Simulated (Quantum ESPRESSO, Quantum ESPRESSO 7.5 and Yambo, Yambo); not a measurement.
# A GW chain in Yambo: Sb (buckled honeycomb monolayer)

Wanted: ground state, empty states, screening and self-energy for Sb (buckled honeycomb monolayer).

Program: Quantum ESPRESSO 7.5 and Yambo 5.3.0. Level of theory: PBE and many-body steps on it, plane waves. Results are calculated unless marked as measured.

**Experimental background.**

- Gap 2.21 eV: optical gap from PL emission peak; photoluminescence, 355 nm excitation; monolayer (antimonene on antimony oxide after hydrogen reduction) (“Ultrathin high-κ antimony oxide single crystals”, 2020, pmc:7237679).

This is a report of a sequence of runs, with most program output left out.

## (1) Set-up

The cell holds 2 atoms: 2 Sb. Cell: a = 4.136 Å, b = 4.136 Å, c = 14.000 Å, α = 90.0°, β = 90.0°, γ = 120.0°. Vacuum lies along c.

As a file:

```cif
data_structure
_symmetry_space_group_name_H-M 'P 1'
_symmetry_Int_Tables_number 1
_cell_length_a 4.1362
_cell_length_b 4.1362
_cell_length_c 14.0000
_cell_angle_alpha 90.000
_cell_angle_beta 90.000
_cell_angle_gamma 120.000
_cell_volume 207.42
loop_
_atom_site_label
_atom_site_type_symbol
_atom_site_fract_x
_atom_site_fract_y
_atom_site_fract_z
_atom_site_occupancy
Sb1 Sb 0.33333 0.66667 0.44177 1
Sb2 Sb 0.66667 0.33333 0.55823 1
```

The structure was relaxed with PBE. The runs that relaxed it are not among those shown. Spin-orbit coupling is left out unless a step names it.

## (2) Ground state

This step: Quantum ESPRESSO 7.5; DFT, PBE, plane waves, norm-conserving pseudopotentials.

The ground-state density comes first.

The input, pw.in:

```
&control
  calculation = 'scf'
  prefix = 'x'
  outdir = 'o'
  pseudo_dir = 'pseudo'
/
&system
  ibrav = 0
  nat = 2
  ntyp = 1
  ecutwfc = 88.0
  nbnd = 28
  force_symmorphic = .true.
/
&electrons
  conv_thr = 1e-10
  electron_maxstep = 80
  mixing_beta = 0.5
/
ATOMIC_SPECIES
  Sb 121.76 Sb.upf
CELL_PARAMETERS angstrom
  4.1361780812 0.0000000002 0.0000000000
  -2.0680890408 3.5820352928 0.0000000000
  0.0000000000 0.0000000000 14.0000000000
ATOMIC_POSITIONS crystal
  Sb 0.3333333333 0.6666666667 0.4417690704
  Sb 0.6666666667 0.3333333333 0.5582309296
K_POINTS automatic
  9 9 1 0 0 0
```

Run with:

```console
> OMP_NUM_THREADS=1 mpirun -n 8 pw.x -nk 8 -in pw.in > pw.out
```

The job ended after 25 s (8 MPI ranks of Intel Xeon 6975P-C (Granite Rapids), shared host; peak memory 1.3 GiB; 3.3 min of CPU time).

Numbers from this step:

```yaml
total_energy: -13766.5214 eV
gap: 1.341 eV
k_of_the_valence_top: 0, 0, 0
k_of_the_conduction_bottom: 0, 0.3333, 0
least_direct_gap: 1.566 eV
```

The gap is indirect, with the least direct gap 0.23 eV higher.

## (3) Empty states on the mesh, 6×6×1 mesh, 120 bands

The sums over transitions need many empty states on a uniform mesh; this step solves for them.

pw.in: that of step 2 with these lines changed.

```diff
@@ -1,3 +1,3 @@
 &control
-  calculation = 'scf'
+  calculation = 'nscf'
   prefix = 'x'
@@ -11,3 +11,3 @@
   ecutwfc = 88.0
-  nbnd = 28
+  nbnd = 120
   force_symmorphic = .true.
@@ -15,5 +15,6 @@
 &electrons
-  conv_thr = 1e-10
+  conv_thr = 1e-9
   electron_maxstep = 80
-  mixing_beta = 0.5
+  diago_full_acc = .true.
+  diago_thr_init = 5e-6
 /
@@ -29,2 +30,2 @@
 K_POINTS automatic
-  9 9 1 0 0 0
+  6 6 1 0 0 0
```

Run with:

```console
> OMP_NUM_THREADS=1 mpirun -n 8 pw.x -nk 4 -in pw.in > pw.out
```

The job ended after 22 s (8 MPI ranks; peak memory 1.3 GiB).

This step gave:

```yaml
gap: 1.341 eV
k_of_the_valence_top: 0, 0, 0
k_of_the_conduction_bottom: 0, 0.3333, 0
least_direct_gap: 1.566 eV
k_points_computed: 7
lowest_point_of_the_top_converged_band_above_the_valence_top: 34.24 eV
```

On this mesh the gap is 1.341 eV.

## (4) Conversion and set-up

This step: Yambo 5.3.0; conversion and set-up on PBE, plane waves, norm-conserving pseudopotentials.

The states are converted to the many-body program's format and the q mesh is built.

Run with:

```console
> (cd o/x.save; p2y > p2y.log; mv SAVE ../..); yambo > setup.log
```

## (5) Screening and self-energy, 6×6×1 mesh, 120 bands, screening to 108.8 eV

G0W0 replaces the xc potential by the self-energy, built once from these orbitals. Only a window of levels is corrected, while the sums run over the empty bands that the input names.

This step: G0W0 on PBE, plane waves, norm-conserving pseudopotentials.

The input, gw1.in:

```
HF_and_locXC
gw0
dyson
ppa
em1d
rim_cut
rim_w
RandQpts= 3000000
RandGvec= 100 RL
CUTGeo= "slab z"
RandGvecW= 9 RL
EXXRLvcs= 88 Ry
VXCRLvcs= 352 Ry
Chimod= "HARTREE"
% BndsRnXp
 1 | 120 |
%
NGsBlkXp= 8 Ry
% LongDrXp
 1 | 1 | 0 |
%
% GbndRnge
 1 | 120 |
%
DysSolver= "n"
ExtendOut
PPAPntXp= 27.21138 eV
% QPkrange
 1 | 1 | 22 | 25 |
 3 | 3 | 22 | 25 |
%
```

Run with:

```console
> OMP_NUM_THREADS=2 mpirun -n 4 yambo -F gw1.in -J gw1 -C gw1 > gw1.log
```

This step gave:

```
G0W0 gap on the points computed              : 2.130 eV
starting gap on the mesh                     : 1.341 eV
k of the valence top                         : 0, 0, 0
k of the conduction bottom                   : 0, 0.3333, 0
least direct G0W0 gap on the computed points : 2.599 eV
Z at the valence top                         : 0.7331
Z at the conduction bottom                   : 0.7382
```

The gap on the mesh goes from 1.34 eV to 2.13 eV, a correction of +0.79 eV.

Limits: finite bands, cutoff and mesh; no spin-orbit coupling. v1 is the top filled band, c1 the lowest empty one. Levels before and after the correction, in eV, zero at the valence-band top of each column:

|  | conduction bottom | valence top |
| --- | --- | --- |
| Kohn-Sham | 1.34 | 0.00 |
| G0W0 | 2.13 | 0.00 |

|  | level | energy (eV) |
| --- | --- | --- |
| Kohn-Sham | Γ v2-v1 | 0.000 |
| Kohn-Sham | Γ c1 | 1.566 |
| Kohn-Sham | Γ c2 | 2.797 |
| Kohn-Sham | (0 0.333 0) v2 | -1.247 |
| Kohn-Sham | (0 0.333 0) v1 | -0.780 |
| Kohn-Sham | (0 0.333 0) c1 | 1.341 |
| Kohn-Sham | (0 0.333 0) c2 | 3.122 |
| G0W0 | Γ v2-v1 | 0.000 |
| G0W0 | Γ c1 | 2.599 |
| G0W0 | Γ c2 | 3.850 |
| G0W0 | (0 0.333 0) v2 | -1.367 |
| G0W0 | (0 0.333 0) v1 | -0.976 |
| G0W0 | (0 0.333 0) c1 | 2.130 |
| G0W0 | (0 0.333 0) c2 | 3.982 |

## (6) Where the time went

Times are wall times on the hardware named with each run, good to a factor of about two.

| step | time | memory (GiB) |
| --- | --- | --- |
| ground state | 25 s | 1.3 |
| empty states on the mesh | 22 s | 1.3 |

## (7) Results

```yaml
pbe_gap: 1.34 eV, indirect
g0w0_gap_on_the_mesh: 2.13 eV
gw_settings: 6×6×1 mesh, 120 bands, screening to 108.8 eV, Godby-Needs plasmon pole
known_limits: not at the basis limit; no spin-orbit coupling
```

What this shows: G0W0 moves the gap on the mesh from 1.34 eV to 2.13 eV (+0.79 eV), with Z of 0.73 and 0.74 at the edges. Only 2 of the mesh's irreducible points were corrected, so a valley elsewhere could overtake. The dearest step here is «screening and self-energy». Against experiment, by G0W0@PBE: the direct gap of 2.60 eV lies +0.39 eV from the measured 2.21 eV (exciton, 2020). An exciton line or allowed optical edge lies below the quasiparticle gap by the binding energy; a forbidden edge can push the onset above it. The computed sheet is free-standing; a substrate or cover screens it further and lowers both gap and binding, while the exciton line moves little. The calculation has static nuclei and no excitons; a measured gap holds zero-point and thermal motion, which mostly lowers it. Bands and cutoff are finite, so the gap is not at the basis limit. The miss can reach some tenths of an eV and take either sign; the mesh is an error of its own. In the G0W0 run levels were corrected at 2 k points alone, so a gap called «on the mesh» is the least over those, and an edge elsewhere would be missed. The many-body steps are scalar-relativistic: spin-orbit coupling is not in them.

[Paths, hosts, dates, memory and timing lines, banners, echoed tables and standing remarks are left out of the program output.]

[Logs are printed without paths, hosts, clocks, repeated set-up lines and the standing remarks that a program may print on its own settings, such as how far it seeks lower states.]

[Runs of the session that timed out or met a known fault of the program may be left out.]

[Hosts, paths, dates, database ids (printed as entryN), source tags and the programs' standing remarks are cut or masked in the printed files.]
